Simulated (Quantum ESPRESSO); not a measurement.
# Cr2CdS4: spin-resolved density of states, part 2 of 2

Wanted: the exchange-split electronic structure of Cr2CdS4.

Quantum ESPRESSO 7.5; PBE with U = 3.5 eV on Cr d (ortho-atomic projectors); plane waves with GBRV 1.5 PBE potentials, no spin-orbit coupling.

So far: Set-up; Ground-state run.

### Step 3. Post-processing

Level of this step: PBE with U = 3.5 eV on Cr d (ortho-atomic projectors); plane waves with GBRV 1.5 PBE potentials, no spin-orbit coupling, projections on orthogonalised atomic orbitals (Quantum ESPRESSO).

Contents of projwfc.in:

```
&PROJWFC
  prefix = 'pwscf'
  outdir = './tmp'
  filpdos = 'pdos'
  ngauss = 0
  degauss = 0.01
  DeltaE = 0.05
  Emin = -0.33
  Emax = 13.67
/
```

The run is started by

```bash
$ OMP_NUM_THREADS=1 mpirun -n 4 projwfc.x -nk 4 -in projwfc.in > projwfc.out
```

Log:

```text
[banner, memory and clock lines left out]
Program PROJWFC v.7.5 starts

     [... lines left out ...]
     IMPORTANT: XC functional enforced from input :
     Exchange-correlation= PBE
                           (   1   4   3   4   0   0   0)
     Any further DFT definition will be discarded
     Please, verify this is what you really want

     G-vector sticks info

     Check: negative core charge=   -0.000003

     negative rho (up, down):  2.158E-02 4.144E-02

     Gaussian broadening (read from input): ngauss,degauss=   0    0.010000

     Calling projwave ....

  Problem Sizes
  natomwfc =           90
  nbnd     =           92
  nkstot   =           32
  npwx     =         7727
  nkb      =          252

     Atomic states used for projection
     (read from pseudopotential files):

     state #   1: atom   1 (Cr ), wfc  1 (l=0 m= 1)
     state #   2: atom   1 (Cr ), wfc  2 (l=1 m= 1)
     state #   3: atom   1 (Cr ), wfc  2 (l=1 m= 2)
     state #   4: atom   1 (Cr ), wfc  2 (l=1 m= 3)
     state #   5: atom   1 (Cr ), wfc  3 (l=0 m= 1)
     state #   6: atom   1 (Cr ), wfc  4 (l=2 m= 1)
     state #   7: atom   1 (Cr ), wfc  4 (l=2 m= 2)
     state #   8: atom   1 (Cr ), wfc  4 (l=2 m= 3)
     state #   9: atom   1 (Cr ), wfc  4 (l=2 m= 4)
     state #  10: atom   1 (Cr ), wfc  4 (l=2 m= 5)
     state #  11: atom   2 (Cr ), wfc  1 (l=0 m= 1)
     state #  12: atom   2 (Cr ), wfc  2 (l=1 m= 1)
     state #  13: atom   2 (Cr ), wfc  2 (l=1 m= 2)
     state #  14: atom   2 (Cr ), wfc  2 (l=1 m= 3)
     state #  15: atom   2 (Cr ), wfc  3 (l=0 m= 1)
     state #  16: atom   2 (Cr ), wfc  4 (l=2 m= 1)
     state #  17: atom   2 (Cr ), wfc  4 (l=2 m= 2)
     state #  18: atom   2 (Cr ), wfc  4 (l=2 m= 3)
     state #  19: atom   2 (Cr ), wfc  4 (l=2 m= 4)
     state #  20: atom   2 (Cr ), wfc  4 (l=2 m= 5)
     state #  21: atom   3 (Cr ), wfc  1 (l=0 m= 1)
     state #  22: atom   3 (Cr ), wfc  2 (l=1 m= 1)
     state #  23: atom   3 (Cr ), wfc  2 (l=1 m= 2)
     state #  24: atom   3 (Cr ), wfc  2 (l=1 m= 3)
     state #  25: atom   3 (Cr ), wfc  3 (l=0 m= 1)
     state #  26: atom   3 (Cr ), wfc  4 (l=2 m= 1)
     state #  27: atom   3 (Cr ), wfc  4 (l=2 m= 2)
     state #  28: atom   3 (Cr ), wfc  4 (l=2 m= 3)
     state #  29: atom   3 (Cr ), wfc  4 (l=2 m= 4)
     state #  30: atom   3 (Cr ), wfc  4 (l=2 m= 5)
     state #  31: atom   4 (Cr ), wfc  1 (l=0 m= 1)
     state #  32: atom   4 (Cr ), wfc  2 (l=1 m= 1)
     state #  33: atom   4 (Cr ), wfc  2 (l=1 m= 2)
     state #  34: atom   4 (Cr ), wfc  2 (l=1 m= 3)
     state #  35: atom   4 (Cr ), wfc  3 (l=0 m= 1)
     state #  36: atom   4 (Cr ), wfc  4 (l=2 m= 1)
     state #  37: atom   4 (Cr ), wfc  4 (l=2 m= 2)
     state #  38: atom   4 (Cr ), wfc  4 (l=2 m= 3)
     state #  39: atom   4 (Cr ), wfc  4 (l=2 m= 4)
     state #  40: atom   4 (Cr ), wfc  4 (l=2 m= 5)
     state #  41: atom   5 (Cd ), wfc  1 (l=2 m= 1)
     state #  42: atom   5 (Cd ), wfc  1 (l=2 m= 2)
     state #  43: atom   5 (Cd ), wfc  1 (l=2 m= 3)
     state #  44: atom   5 (Cd ), wfc  1 (l=2 m= 4)
     state #  45: atom   5 (Cd ), wfc  1 (l=2 m= 5)
     state #  46: atom   5 (Cd ), wfc  2 (l=0 m= 1)
     state #  47: atom   5 (Cd ), wfc  3 (l=1 m= 1)
     state #  48: atom   5 (Cd ), wfc  3 (l=1 m= 2)
     state #  49: atom   5 (Cd ), wfc  3 (l=1 m= 3)
     state #  50: atom   6 (Cd ), wfc  1 (l=2 m= 1)
     state #  51: atom   6 (Cd ), wfc  1 (l=2 m= 2)
     state #  52: atom   6 (Cd ), wfc  1 (l=2 m= 3)
     state #  53: atom   6 (Cd ), wfc  1 (l=2 m= 4)
     state #  54: atom   6 (Cd ), wfc  1 (l=2 m= 5)
     state #  55: atom   6 (Cd ), wfc  2 (l=0 m= 1)
     state #  56: atom   6 (Cd ), wfc  3 (l=1 m= 1)
     state #  57: atom   6 (Cd ), wfc  3 (l=1 m= 2)
     state #  58: atom   6 (Cd ), wfc  3 (l=1 m= 3)
     state #  59: atom   7 (S  ), wfc  1 (l=0 m= 1)
     state #  60: atom   7 (S  ), wfc  2 (l=1 m= 1)
     state #  61: atom   7 (S  ), wfc  2 (l=1 m= 2)
     state #  62: atom   7 (S  ), wfc  2 (l=1 m= 3)
     state #  63: atom   8 (S  ), wfc  1 (l=0 m= 1)
     state #  64: atom   8 (S  ), wfc  2 (l=1 m= 1)
     state #  65: atom   8 (S  ), wfc  2 (l=1 m= 2)
     state #  66: atom   8 (S  ), wfc  2 (l=1 m= 3)
     state #  67: atom   9 (S  ), wfc  1 (l=0 m= 1)
     state #  68: atom   9 (S  ), wfc  2 (l=1 m= 1)
     state #  69: atom   9 (S  ), wfc  2 (l=1 m= 2)
     state #  70: atom   9 (S  ), wfc  2 (l=1 m= 3)
     state #  71: atom  10 (S  ), wfc  1 (l=0 m= 1)
     state #  72: atom  10 (S  ), wfc  2 (l=1 m= 1)
     state #  73: atom  10 (S  ), wfc  2 (l=1 m= 2)
     state #  74: atom  10 (S  ), wfc  2 (l=1 m= 3)
     state #  75: atom  11 (S  ), wfc  1 (l=0 m= 1)
     state #  76: atom  11 (S  ), wfc  2 (l=1 m= 1)
     state #  77: atom  11 (S  ), wfc  2 (l=1 m= 2)
     state #  78: atom  11 (S  ), wfc  2 (l=1 m= 3)
     state #  79: atom  12 (S  ), wfc  1 (l=0 m= 1)
     state #  80: atom  12 (S  ), wfc  2 (l=1 m= 1)
     state #  81: atom  12 (S  ), wfc  2 (l=1 m= 2)
     state #  82: atom  12 (S  ), wfc  2 (l=1 m= 3)
     state #  83: atom  13 (S  ), wfc  1 (l=0 m= 1)
     state #  84: atom  13 (S  ), wfc  2 (l=1 m= 1)
     state #  85: atom  13 (S  ), wfc  2 (l=1 m= 2)
     state #  86: atom  13 (S  ), wfc  2 (l=1 m= 3)
     state #  87: atom  14 (S  ), wfc  1 (l=0 m= 1)
     state #  88: atom  14 (S  ), wfc  2 (l=1 m= 1)
     state #  89: atom  14 (S  ), wfc  2 (l=1 m= 2)
     state #  90: atom  14 (S  ), wfc  2 (l=1 m= 3)

 [... projections of the bands left out ...]

Lowdin Charges:

     Atom #   1: total charge =  12.8773, s =  2.5219, p =  5.9974, d =  4.3580,
                 spin up      =   8.1373, s =  1.2907,
                 spin up      =   8.1373, p =  2.9990, pz=  0.9997, px=  0.9997, py=  0.9997,
                 spin up      =   8.1373, d =  3.8476, dz2=  0.4570, dxz=  0.9778, dyz=  0.9778, dx2-y2=  0.4570, dxy=  0.9778,
                 spin down    =   4.7401, s =  1.2313,
                 spin down    =   4.7401, p =  2.9984, pz=  0.9995, px=  0.9995, py=  0.9995,
                 spin down    =   4.7401, d =  0.5104, dz2=  0.2028, dxz=  0.0349, dyz=  0.0349, dx2-y2=  0.2028, dxy=  0.0349,
                 polarization =   3.3972, s =  0.0594, p =  0.0006, d =  3.3372,
     Atom #   2: total charge =  12.8773, s =  2.5219, p =  5.9974, d =  4.3580,
                 spin up      =   8.1373, s =  1.2907,
                 spin up      =   8.1373, p =  2.9990, pz=  0.9997, px=  0.9997, py=  0.9997,
                 spin up      =   8.1373, d =  3.8476, dz2=  0.4570, dxz=  0.9778, dyz=  0.9778, dx2-y2=  0.4570, dxy=  0.9778,
                 spin down    =   4.7401, s =  1.2313,
                 spin down    =   4.7401, p =  2.9984, pz=  0.9995, px=  0.9995, py=  0.9995,
                 spin down    =   4.7401, d =  0.5104, dz2=  0.2028, dxz=  0.0349, dyz=  0.0349, dx2-y2=  0.2028, dxy=  0.0349,
                 polarization =   3.3972, s =  0.0594, p =  0.0006, d =  3.3372,
     Atom #   3: total charge =  12.8773, s =  2.5219, p =  5.9974, d =  4.3580,
                 spin up      =   8.1373, s =  1.2907,
                 spin up      =   8.1373, p =  2.9990, pz=  0.9997, px=  0.9997, py=  0.9997,
                 spin up      =   8.1373, d =  3.8476, dz2=  0.4570, dxz=  0.9778, dyz=  0.9778, dx2-y2=  0.4570, dxy=  0.9778,
                 spin down    =   4.7401, s =  1.2313,
                 spin down    =   4.7401, p =  2.9984, pz=  0.9995, px=  0.9995, py=  0.9995,
                 spin down    =   4.7401, d =  0.5104, dz2=  0.2028, dxz=  0.0349, dyz=  0.0349, dx2-y2=  0.2028, dxy=  0.0349,
                 polarization =   3.3972, s =  0.0594, p =  0.0006, d =  3.3372,
     Atom #   4: total charge =  12.8773, s =  2.5219, p =  5.9974, d =  4.3580,
                 spin up      =   8.1373, s =  1.2907,
                 spin up      =   8.1373, p =  2.9990, pz=  0.9997, px=  0.9997, py=  0.9997,
                 spin up      =   8.1373, d =  3.8476, dz2=  0.4570, dxz=  0.9778, dyz=  0.9778, dx2-y2=  0.4570, dxy=  0.9778,
                 spin down    =   4.7401, s =  1.2313,
                 spin down    =   4.7401, p =  2.9984, pz=  0.9995, px=  0.9995, py=  0.9995,
                 spin down    =   4.7401, d =  0.5104, dz2=  0.2028, dxz=  0.0349, dyz=  0.0349, dx2-y2=  0.2028, dxy=  0.0349,
                 polarization =   3.3972, s =  0.0594, p =  0.0006, d =  3.3372,
     Atom #   5: total charge =  11.9486, s =  0.7051, p =  1.3078, d =  9.9357,
                 spin up      =   5.9812, s =  0.3594,
                 spin up      =   5.9812, p =  0.6571, pz=  0.2190, px=  0.2190, py=  0.2190,
                 spin up      =   5.9812, d =  4.9648, dz2=  0.9960, dxz=  0.9909, dyz=  0.9909, dx2-y2=  0.9960, dxy=  0.9909,
                 spin down    =   5.9674, s =  0.3457,
                 spin down    =   5.9674, p =  0.6507, pz=  0.2169, px=  0.2169, py=  0.2169,
                 spin down    =   5.9674, d =  4.9710, dz2=  0.9970, dxz=  0.9923, dyz=  0.9923, dx2-y2=  0.9970, dxy=  0.9923,
                 polarization =   0.0138, s =  0.0136, p =  0.0064, d = -0.0062,
     Atom #   6: total charge =  11.9486, s =  0.7051, p =  1.3078, d =  9.9357,
                 spin up      =   5.9812, s =  0.3594,
                 spin up      =   5.9812, p =  0.6571, pz=  0.2190, px=  0.2190, py=  0.2190,
                 spin up      =   5.9812, d =  4.9648, dz2=  0.9960, dxz=  0.9909, dyz=  0.9909, dx2-y2=  0.9960, dxy=  0.9909,
                 spin down    =   5.9674, s =  0.3457,
                 spin down    =   5.9674, p =  0.6507, pz=  0.2169, px=  0.2169, py=  0.2169,
                 spin down    =   5.9674, d =  4.9710, dz2=  0.9970, dxz=  0.9923, dyz=  0.9923, dx2-y2=  0.9970, dxy=  0.9923,
                 polarization =   0.0138, s =  0.0136, p =  0.0064, d = -0.0062,
     Atom #   7: total charge =   6.4843, s =  1.7342, p =  4.7502, d =  0.0000,
                 spin up      =   3.1273, s =  0.8628,
                 spin up      =   3.1273, p =  2.2645, pz=  0.7548, px=  0.7548, py=  0.7548,
                 spin up      =   3.1273, d =  0.0000, dz2=  0.0000, dxz=  0.0000, dyz=  0.0000, dx2-y2=  0.0000, dxy=  0.0000,
                 spin down    =   3.3570, s =  0.8713,
                 spin down    =   3.3570, p =  2.4857, pz=  0.8286, px=  0.8286, py=  0.8286,
                 spin down    =   3.3570, d =  0.0000, dz2=  0.0000, dxz=  0.0000, dyz=  0.0000, dx2-y2=  0.0000, dxy=  0.0000,
                 polarization =  -0.2298, s = -0.0085, p = -0.2212, d =  0.0000,
     Atom #   8: total charge =   6.4843, s =  1.7342, p =  4.7502, d =  0.0000,
                 spin up      =   3.1273, s =  0.8628,
                 spin up      =   3.1273, p =  2.2645, pz=  0.7548, px=  0.7548, py=  0.7548,
                 spin up      =   3.1273, d =  0.0000, dz2=  0.0000, dxz=  0.0000, dyz=  0.0000, dx2-y2=  0.0000, dxy=  0.0000,
                 spin down    =   3.3570, s =  0.8713,
                 spin down    =   3.3570, p =  2.4857, pz=  0.8286, px=  0.8286, py=  0.8286,
                 spin down    =   3.3570, d =  0.0000, dz2=  0.0000, dxz=  0.0000, dyz=  0.0000, dx2-y2=  0.0000, dxy=  0.0000,
                 polarization =  -0.2298, s = -0.0085, p =
```

The job ended after 8.3 s (4 MPI ranks of Arm Neoverse N1, shared host; peak memory 0.65 GiB; 35 s of CPU time).

The density of states has structure finer than the step of the table below, so its rows give means over 0.5 eV, whole bins alone (the curve runs from -9.00 to 5.05 eV). Peaks (eV: height): up -8.40: 32.8, -4.70: 10.3, -2.85: 13.3, 1.55: 7.37; down -8.40: 33.5, -2.60: 8.56, 3.20: 14.2; Cr1 d up -4.70: 1.09, -3.70: 1.61, -2.85: 2.24, 1.50: 0.925; Cr1 d down -2.60: 0.357, 3.20: 2.83, 3.90: 2.76; Cd5 p up -2.10: 0.152, 0.95: 0.145, 3.85: 0.192, 4.35: 0.298.

Gaussian broadening of 0.136 eV on the SCF mesh. The density of states by energy, zero at the Fermi level; means over each step; 7 of 8 lines; values in states/eV/cell:

| energy (eV) | up | down | Cr1 d up | Cr1 d down | Cd5 p up | Cd5 p down | S7 p up |
| --- | --- | --- | --- | --- | --- | --- | --- |
| -8.5 | 18.3 | 18.4 | 0.0246 | 0.0103 | 0.0186 | 0.0192 | 0.120 |
| -8.0 | 1.36 | 1.42 | 0.00140 | 8.0e-4 | 8.6e-4 | 9.2e-4 | 0.00549 |
| -7.5 | 0.00343 | 0 | 1.6e-4 | 0 | 0 | 0 | 2.6e-4 |
| -7.0 | 0.186 | 0.00252 | 0.00949 | 1.9e-5 | 0.00170 | 0 | 0.0132 |
| -6.5 | 0.696 | 0.175 | 0.0392 | 0.00159 | 0.0130 | 0.00145 | 0.0477 |
| -6.0 | 2.80 | 0.823 | 0.149 | 0.00624 | 0.0443 | 0.0115 | 0.203 |
| -5.5 | 4.22 | 2.89 | 0.270 | 0.0230 | 0.0763 | 0.0429 | 0.287 |
| -5.0 | 5.33 | 2.88 | 0.515 | 0.0229 | 0.0708 | 0.0861 | 0.328 |
| -4.5 | 6.35 | 5.10 | 0.613 | 0.0478 | 0.0451 | 0.125 | 0.418 |
| -4.0 | 7.96 | 4.09 | 0.997 | 0.0508 | 0.0444 | 0.0793 | 0.408 |
| -3.5 | 9.37 | 5.29 | 1.31 | 0.112 | 0.0621 | 0.0664 | 0.452 |
| -3.0 | 10.5 | 7.25 | 1.66 | 0.195 | 0.0934 | 0.142 | 0.382 |
| -2.5 | 8.86 | 7.79 | 1.09 | 0.296 | 0.108 | 0.0659 | 0.469 |
| -2.0 | 7.85 | 7.06 | 0.597 | 0.139 | 0.140 | 0.102 | 0.600 |
| -1.5 | 3.93 | 2.87 | 0.212 | 0.0395 | 0.0773 | 0.0599 | 0.339 |
| -1.0 | 3.19 | 1.68 | 0.103 | 0.0138 | 0.0387 | 0.0278 | 0.321 |
| -0.5 | 0.741 | 0.0911 | 0.00912 | 2.8e-4 | 0.00892 | 0.00115 | 0.0822 |
| 0.0 | 1.6e-4 | 0 | 2.4e-5 | 0 | 0 | 0 | 5.9e-6 |
| 0.5 | 0.746 | 0.00121 | 0.112 | 1.3e-4 | 0.0228 | 0 | 0.0183 |
| 1.0 | 5.27 | 0.0816 | 0.732 | 0.00865 | 0.122 | 5.6e-4 | 0.185 |
| 1.5 | 7.09 | 0.379 | 0.894 | 0.0450 | 0.0691 | 0.00585 | 0.363 |
| 2.0 | 2.90 | 1.86 | 0.331 | 0.303 | 0.00576 | 0.0334 | 0.184 |
| 2.5 | 0.0160 | 6.59 | 1.4e-4 | 1.15 | 1.9e-5 | 0.165 | 3.1e-4 |
| 3.0 | 0.272 | 11.1 | 0.00269 | 2.16 | 0.00705 | 0.211 | 0.00735 |
| 3.5 | 1.05 | 11.3 | 0.00868 | 2.19 | 0.0639 | 0.124 | 0.0311 |
| 4.0 | 1.94 | 9.35 | 0.0130 | 1.80 | 0.155 | 0.114 | 0.0571 |
| 4.5 | 2.33 | 2.26 | 0.0133 | 0.178 | 0.254 | 0.135 | 0.0658 |

### Step 4. Outcome

```json
{
 "state": "ferromagnetic",
 "largest moment in a sphere": "2.96 μB"
}
```

In words: The most distinct maxima of the density of states (up) lie at -8.40, -4.70, -2.85 and 1.55 eV, the highest at -8.40 eV. These are Kohn–Sham states without spin–orbit coupling, on the mesh of the self-consistent run. Energies are free energies at an electronic temperature of 1160 K, which lowers moments and differences where the moments are itinerant.

[Logs and program files are shortened in this print: banners, set-up blocks, solver, clock and traceback lines can be left out without a mark of their own.]

[Logs are printed without paths, hosts, clocks, repeated set-up lines and the standing remarks that a program may print on its own settings, such as how far it seeks lower states.]

[Hosts, paths, dates, database ids (printed as entryN), source tags and the programs' standing remarks are cut or masked in the printed files.]

[Where a cell is said to come from a database of computed structures, the database is the Materials Project.]
